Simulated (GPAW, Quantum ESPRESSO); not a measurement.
# Core-hole calculation of the Mg K edge in Mg (I4/mmm), part 4 of 4

Do two independent programs agree on the Mg K edge of Mg (I4/mmm)? The same cell and functional are run with XSpectra and with GPAW.

Quantum ESPRESSO 7.5 and GPAW 26.7.0; core-hole supercells, plane-wave PAW LDA.

So far. Step 10 (Ground state of the crystal (GPAW)): The mesh shows no gap, so the system is treated as a metal and the core electron is put at the Fermi level (neutral cell). Step 11 (Spectrum without a core hole, Mg atom 1 (GPAW)): Main maxima below 24 eV (height): 2.3 eV (0.74), 4.0 eV (0.91), 6.4 eV (0.96), 10.7 eV (1.21) and 13.0 eV (1.21). 

This is not the structure that Mg takes at ambient pressure and room temperature (hexagonal, No. 194); it is a model or a phase of other conditions.

### Step 13. Spectrum with XCH, Mg atom 1 (GPAW) (continued)

Level of this step: X-ray absorption from dipole matrix elements to empty bands, plane-wave PAW LDA (GPAW).

The Mg K spectrum, Mg atom 1, excited-electron core hole (neutral cell) (energy from the lowest empty level; intensity scaled to a mean of 1 over the first 20 eV; polarised curves are means over the symmetry-equivalent atoms):

```tsv
E (eV)	isotropic	ε ⊥ c	ε ∥ c
-2.0	0.00	0.00	0.00
-1.5	0.00	0.00	0.00
-1.0	0.01	0.01	0.01
-0.5	0.12	0.10	0.15
0.0	0.54	0.51	0.59
0.5	0.83	0.85	0.79
1.0	0.87	0.91	0.78
1.5	0.94	1.00	0.81
2.0	1.10	1.17	0.96
2.5	1.04	1.12	0.88
3.0	1.09	1.17	0.94
3.5	1.14	1.18	1.08
4.0	1.12	1.08	1.18
4.5	0.97	0.89	1.14
5.0	1.03	0.93	1.21
5.5	1.22	1.14	1.37
6.0	1.25	1.23	1.31
6.5	1.08	1.09	1.07
7.0	1.01	1.03	0.97
7.5	1.15	1.18	1.09
8.0	1.25	1.28	1.18
8.5	1.20	1.23	1.15
9.0	1.14	1.16	1.11
9.5	1.15	1.16	1.14
10.0	1.18	1.16	1.21
10.5	1.15	1.10	1.25
11.0	1.08	1.02	1.20
11.5	1.06	1.01	1.15
12.0	1.07	1.05	1.12
12.5	1.06	1.06	1.07
13.0	1.02	1.03	1.00
13.5	0.98	0.99	0.94
14.0	0.95	0.97	0.92
14.5	0.95	0.96	0.93
15.0	0.93	0.93	0.94
15.5	0.92	0.89	0.97
16.0	0.89	0.85	0.98
16.5	0.87	0.82	0.97
17.0	0.84	0.79	0.94
17.5	0.82	0.78	0.89
18.0	0.78	0.76	0.83
18.5	0.75	0.75	0.75
19.0	0.71	0.74	0.66
19.5	0.68	0.73	0.58
20.0	0.66	0.74	0.51
20.5	0.65	0.74	0.46
21.0	0.64	0.74	0.43
21.5	0.63	0.73	0.42
22.0	0.62	0.72	0.41
22.5	0.61	0.70	0.42
23.0	0.60	0.68	0.44
23.5	0.59	0.65	0.48
24.0	0.59	0.62	0.52
24.5	0.58	0.59	0.57
25.0	0.58	0.56	0.62
25.5	0.57	0.54	0.65
26.0	0.57	0.51	0.68
26.5	0.57	0.50	0.70
27.0	0.57	0.50	0.72
27.5	0.58	0.51	0.74
28.0	0.60	0.52	0.75
28.5	0.61	0.53	0.76
29.0	0.62	0.55	0.77
29.5	0.64	0.57	0.77
30.0	0.66	0.61	0.77
30.5	0.69	0.65	0.77
31.0	0.73	0.71	0.77
```

Main maxima below 24 eV (height): 2.1 eV (1.10), 3.7 eV (1.14), 5.8 eV (1.27), 8.0 eV (1.25) and 10.0 eV (1.18). 

The total-energy difference is 1307.43 eV. With the free-atom term of -12.89 eV for this edge, the photon energy is 1294.54 eV.

### Step 14. The two programs side by side

The line shapes differ (Lorentzian half width 0.4 eV up to 4 eV, rising linearly to 1.75 eV at 25 eV (not a setting of the program: the run's 0.4 eV curve was folded afterwards with a further Lorentzian above 4 eV), against Gaussian full width 0.9 eV up to 4 eV, rising linearly to 3.5 eV at 25 eV), so both get a further Gaussian of 1.5 eV full width before they are compared; the Lorentzian tails remain.

```tsv
E (eV)	XSpectra	GPAW
-2.00	0.09	0.00
-1.25	0.14	0.05
-0.50	0.29	0.26
0.25	0.53	0.60
1.00	0.72	0.85
1.75	0.85	0.99
2.50	0.94	1.06
3.25	1.00	1.10
4.00	1.03	1.08
4.75	1.05	1.07
5.50	1.09	1.14
6.25	1.10	1.14
7.00	1.10	1.11
7.75	1.14	1.16
8.50	1.16	1.19
9.25	1.15	1.16
10.00	1.15	1.15
10.75	1.13	1.12
11.50	1.11	1.08
12.25	1.09	1.06
13.00	1.07	1.02
13.75	1.04	0.97
14.50	1.02	0.95
15.25	1.00	0.92
16.00	0.97	0.89
16.75	0.94	0.85
17.50	0.91	0.81
18.25	0.88	0.77
19.00	0.84	0.72
19.75	0.81	0.68
20.50	0.79	0.65
21.25	0.78	0.63
22.00	0.77	0.62
22.75	0.76	0.60
23.50	0.75	0.59
24.25	0.75	0.59
25.00	0.76	0.58
25.75	0.76	0.57
26.50	0.77	0.57
27.25	0.79	0.58
28.00	0.82	0.60
28.75	0.85	0.62
29.50	0.88	0.64
30.25	0.92	0.68
31.00	0.97	0.71
```

```tsv
	XSpectra	GPAW
k mesh of the spectrum	6×6×6	6×6×6
cutoff (eV)	544	500
highest intensity below 16 eV after the common broadening, eV (height)	8.4 (1.16)	8.3 (1.19)
zero, corrected photon energy (eV)	1294.6	1294.5
core time, hole field and spectrum	17 min	–
```

### Step 15. With and without the hole

XSpectra's curves. Both curves are counted from their own zero, so only the shift of weight within the empty states shows.

```tsv
E (eV)	no hole	XCH
-2.0	0.04	0.06
-1.0	0.08	0.11
0.0	0.28	0.43
1.0	0.49	0.71
2.0	0.59	0.90
3.0	0.65	0.94
4.0	0.77	0.99
5.0	0.78	0.96
6.0	0.86	1.16
7.0	0.87	0.97
8.0	0.91	1.21
9.0	1.13	1.09
10.0	1.13	1.23
11.0	1.23	1.06
12.0	1.16	1.23
13.0	1.31	1.06
14.0	1.26	1.04
15.0	1.30	1.07
16.0	1.26	1.04
17.0	1.32	0.90
18.0	1.17	1.01
19.0	1.20	0.80
20.0	0.98	0.83
21.0	1.03	0.81
22.0	0.96	0.80
23.0	1.03	0.76
24.0	0.88	0.76
25.0	0.91	0.90
26.0	0.90	0.70
27.0	0.76	0.75
28.0	0.87	0.91
29.0	0.88	0.89
30.0	0.80	0.93
31.0	0.80	1.02
32.0	0.95	1.28
```

With each curve scaled to its own mean, the area from −2 to 6 eV with the hole is 5.6 against 4.1, and the centre of weight from −1 to 20 eV moves by -1.2 eV: the hole pulls the absorber's empty states down.

### Step 16. What came out

* absorber and edge: Mg K, atom 1 of the ground-state input (counted from 1)
* surroundings: 8 Mg at 3.09 Å, 2 Mg at 3.36 Å and 4 Mg at 3.67 Å (14-fold, site symmetry 4/mmm)
* highest intensity below 16 eV (XSpectra, narrow line): 10.2 eV above the zero, height 1.24
* photon energy of the zero, with the added terms: 1294.6 eV (raw 1307.5 eV; LDA puts this hole about 6 eV below PBE, itself good to a few eV)

The two programs agree closely: 6 % r.m.s. remains over the first 14 eV after a relative shift of 0.2 eV, and their photon-energy zeros differ by 0.1 eV. In XSpectra the Mg K edge of atom 1, with 8 Mg at 3.09 Å, 2 Mg at 3.36 Å and 4 Mg at 3.67 Å (14-fold, site symmetry 4/mmm), has its highest intensity of the first 16 eV at 10.2 eV above the zero, near 1305 eV in photon energy (LDA puts this hole about 6 eV below PBE, itself good to a few eV), 1.2 times the mean level of the first 20 eV (Lorentzian half width 0.4 eV). In XSpectra: With each curve scaled to its own mean, the area from −2 to 6 eV with the hole is 5.6 against 4.1, and the centre of weight from −1 to 20 eV moves by -1.2 eV: the hole pulls the absorber's empty states down. In GPAW: With each curve scaled to its own mean, the area from −2 to 6 eV with the hole is 6.3 against 4.7, and the centre of weight from −1 to 20 eV moves by -1.3 eV: the hole pulls the absorber's empty states down. In XSpectra, at the Mg K edge of atom 1 polarisation matters most near 19.9 eV, where the curves differ by 0.3 on this scale. 3 further runs of this session are left out of this account as redundant. The holes are only 6.2 Å apart, so the shape is probably not converged with cell size; no larger cell was run here. Lifetime broadening is put in by hand, and intensities beyond about 20 eV depend on it and on the partial waves; weight that the partial waves miss at high energy is lost. The structure is a computed Materials Project entry and may be a hypothetical form.

Measured cost of this study's runs, whether or not they are used above (LDA, Mg), all on 4 MPI ranks of Arm Neoverse V1, shared host:

| program | run | atoms | k-mesh | cutoff | spectrum's k-mesh | empty bands | core hole | wall time |
| --- | --- | --- | --- | --- | --- | --- | --- | --- |
| Quantum ESPRESSO's pw.x | SCF | 1 | 11×11×11 | 40 Ry | – | – | – | 2 s |
| Quantum ESPRESSO's xspectra.x | absorption spectrum | 1 | 12×12×12 | 40 Ry | – | – | – | 54 s |
| Quantum ESPRESSO's pw.x | SCF | 8 | 5×5×5 | 40 Ry | – | – | XCH | 14 s |
| Quantum ESPRESSO's xspectra.x | absorption spectrum | 8 | 6×6×6 | 40 Ry | – | – | XCH | 4.1 min |

Each time is that of one step. Some steps read the files of earlier runs, which need not all be listed here.

[Banner, clock and machine lines of the logs are left out without a mark of their own.]

[Logs are printed without paths, hosts, clocks, repeated set-up lines and the standing remarks that a program may print on its own settings, such as how far it seeks lower states.]

[Hosts, paths, dates, database ids (printed as entryN), source tags and the programs' standing remarks are cut or masked in the printed files.]

[Lists of maxima count a maximum above −3 eV only where it reaches 4 % of the highest in the window and stands out from its surroundings by 2 % of it (1.5 % where it reaches 55 %); shoulders and weaker maxima are passed over, and of the rest the first, up to two pre-edge ones and the few strongest are named.]
